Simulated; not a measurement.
# CuI (Marshite): second-harmonic generation and kin

How strongly does CuI (Marshite) double the frequency of light? The cell comes from an older database entry, whose edges can differ from later determinations, mostly by under a per cent.

Method: DFT, PBE, plane-wave PAW, default files, scalar-relativistic, independent-particle optical response without local fields.

Report form: the programs' logs are mostly left out.

The database entry behind the starting cell differs from later determinations by our own check (about 0.15 % long (mineral sample)), so it need not match the best structure at ambient conditions.

**1. Set-up**

It takes space group F-43m (No. 216, cubic). The conventional cell has a = 6.063 Å, b = 6.063 Å, c = 6.063 Å, α = 90.00°, β = 90.00°, γ = 90.00°. Nearest to I lie 4 Cu at 2.63 Å. Cu has 4 I at 2.63 Å nearest. Farther neighbours and most contacts between anions are not listed.

**2. Ground state and bands**

The self-consistent density comes first; it also tells whether there is a gap, which decides the occupations and the need for a Drude term.

This step: DFT, PBE, plane-wave PAW, default files, scalar-relativistic, ground state.

File input.yaml:

```yaml
crystal:
  lattice:
    - [0.0, 3.0315, 3.0315]
    - [3.0315, 0.0, 3.0315]
    - [3.0315, 3.0315, 0.0]
  atoms:
    - { symbol: I, position: [0.0, 0.0, 0.0] }
    - { symbol: Cu, position: [0.75, 0.75, 0.75] }
kpoints:
  mp_grid: { grid: [6, 6, 6] }
  band_path:
    path:
      - [[0.0, 0.0, 0.0], [0.5, 0.0, 0.5], [0.5, 0.25, 0.75], [0.375, 0.375, 0.75], [0.0, 0.0, 0.0], [0.5, 0.5, 0.5], [0.625, 0.25, 0.625], [0.5, 0.25, 0.75], [0.5, 0.5, 0.5], [0.375, 0.375, 0.75]]
      - [[0.625, 0.25, 0.625], [0.5, 0.0, 0.5]]
    npoints: 6
scf:
  occupations: { method: fermi_dirac, width: 0.05 }
  n_extra_bands: 6
hamiltonian:
  xc: pbe
  pseudopotentials: { kind: paw }
output:
  forces: true
  stress: true
  populations: true
  write_bands: true
  write_density: true
  write_potential: true
  elf: true
  volumetric_format: npy
```

Launch:

```
> dft run input.yaml --threads 4 --pin off --max-ram 8192MiB --backend cpu --events-out ev --progress --plain --runs-dir out
```

Wall time 1.9 s (4 threads of Arm Neoverse V1, shared host); peak memory 0.35 GiB.

Read-outs, printed or worked out from the files:

- free energy: -14138.3636 eV
- Fermi energy: 8.748 eV
- gap by band count: 1.121 eV
- electrons: 36
- symmetry operations: 24
- pressure: 0.3333 GPa
- volume: 55.72 Å³
- gap on the path: 1.121 eV
- least direct gap on the path: 1.121 eV

There is a gap, 1.12 eV on the path. The cell is left with a pressure of 0.3 GPa, as it stands unrelaxed at this level.

**3. Spectrum**

With the density converged, the vertical transitions are summed over the zone.

This step: DFT, PBE, plane-wave PAW, default files, scalar-relativistic, independent-particle optical response without local fields.

input.yaml, the sections that differ from step 2:

```yaml
kpoints:
  mp_grid: { grid: [6, 6, 6] }
scf:
  occupations: { method: fixed }
output:
  optics:
    e_range: [0, 20]
    de: 0.05
    sigma: 0.15
    nscf_kmesh: { grid: [8, 8, 8] }
    bands: { spectra_wanted_up_to: 20 }
# crystal, hamiltonian: as in step 2
```

Elapsed: 14 s, on 4 threads; peak memory 0.74 GiB.

This step gave:

* electronic dielectric constant ε∞, mean over x, y and z (by symmetry where fewer were run): 6.800
* absorption onset, first axis (α over 10⁴ cm⁻¹, or the direct gap if that lies higher): 1.201 eV
* main peak of Im epsilon, first axis: 6.893 eV
* photocurrent from vertical transitions in a film 500 nm thick on a perfect mirror (two passes), AM1.5G, no front reflection, all carriers collected: 39.30 mA/cm²
* least direct gap on the mesh: 1.121 eV
* bands summed: 46
* spectra valid up to: 29.15 eV
* program's estimate of the k-sum error in Im epsilon: 0.08 %
* electrons in the f-sum: 18.40

The Im ε, any direction has structure finer than the step of the table below, so its rows give means over 0.5 eV, whole bins alone (the curve runs from 0 to 20 eV). Peaks (eV: height): 4.35: 10.5, 6.00: 10.1, 6.90: 12.5.

Table of Im ε, any direction by photon energy; means over each step:

```tsv
photon energy (eV)	Im ε, any direction
0.5	0
1.0	0.145
1.5	0.876
2.0	1.19
2.5	2.00
3.0	4.12
3.5	3.37
4.0	4.76
4.5	8.58
5.0	5.10
5.5	5.30
6.0	9.25
6.5	8.31
7.0	10.7
7.5	5.23
8.0	3.32
8.5	3.82
9.0	4.10
9.5	3.71
10.0	2.34
10.5	1.56
11.0	1.30
11.5	1.17
12.0	1.20
12.5	1.12
13.0	1.03
13.5	0.889
14.0	0.876
14.5	0.869
15.0	0.792
15.5	0.685
16.0	0.641
16.5	0.635
17.0	0.601
17.5	0.629
18.0	0.501
18.5	0.471
19.0	0.426
19.5	0.402
```

**4. Second-order susceptibility**

Perturbation theory gives the static χ(2) as a third derivative of the energy, with local fields and without empty bands; it vanishes with a centre of inversion.

This step: DFT, PBE, plane-wave PAW, default files, scalar-relativistic, static second-order response by perturbation theory.

input.yaml, the sections that differ from step 3:

```yaml
dielectric:
  raman: true
# crystal, kpoints, scf, hamiltonian: as in step 3
# output: removed
```

Run time: 2 min. Hardware: 4 threads; peak memory 0.93 GiB.

Numbers from this step:

* largest chi(2) component at low energy: 0.4802 pm/V

Static second-order susceptibility; symmetry ties some of these components together. Chi2, by row:

```tsv
component	χ(2) (pm/V)	d (pm/V)
xyz	-0.48	-0.24
```

**5. Summary of results**

| Property | Result |
| --- | --- |
| gap on the path | 1.12 eV |
| least direct gap on the path | 1.12 eV |
| electronic dielectric constant ε∞, mean over x, y and z (by symmetry where fewer were run) (independent particles) | 6.80 |
| absorption onset, first axis (α over 10⁴ cm⁻¹, or the direct gap if that lies higher) | 1.20 eV |
| main peak of Im epsilon, first axis | 6.89 eV |
| photocurrent from vertical transitions in a film 500 nm thick on a perfect mirror (two passes), AM1.5G, no front reflection, all carriers collected | 39.3 mA/cm² |
| largest chi(2) component at low energy (second-order susceptibility) | 0.480 pm/V |

What this shows: The largest component at low energy is 0.480 pm/V. In the base spectrum excitons and phonon-assisted transitions are missing, and so are local fields; PBE gaps are as a rule too small, which pulls the onset down and ε∞ up. In the base run ε includes the program's bounded estimate of what the bands above those summed add. Spin-orbit coupling is left out although heavy atoms are present.

[Logs are printed without paths, hosts, clocks, repeated set-up lines and the standing remarks that a program may print on its own settings, such as how far it seeks lower states.]

[Hosts, paths, dates, database ids (printed as entryN), source tags and the programs' standing remarks are cut or masked in the printed files.]
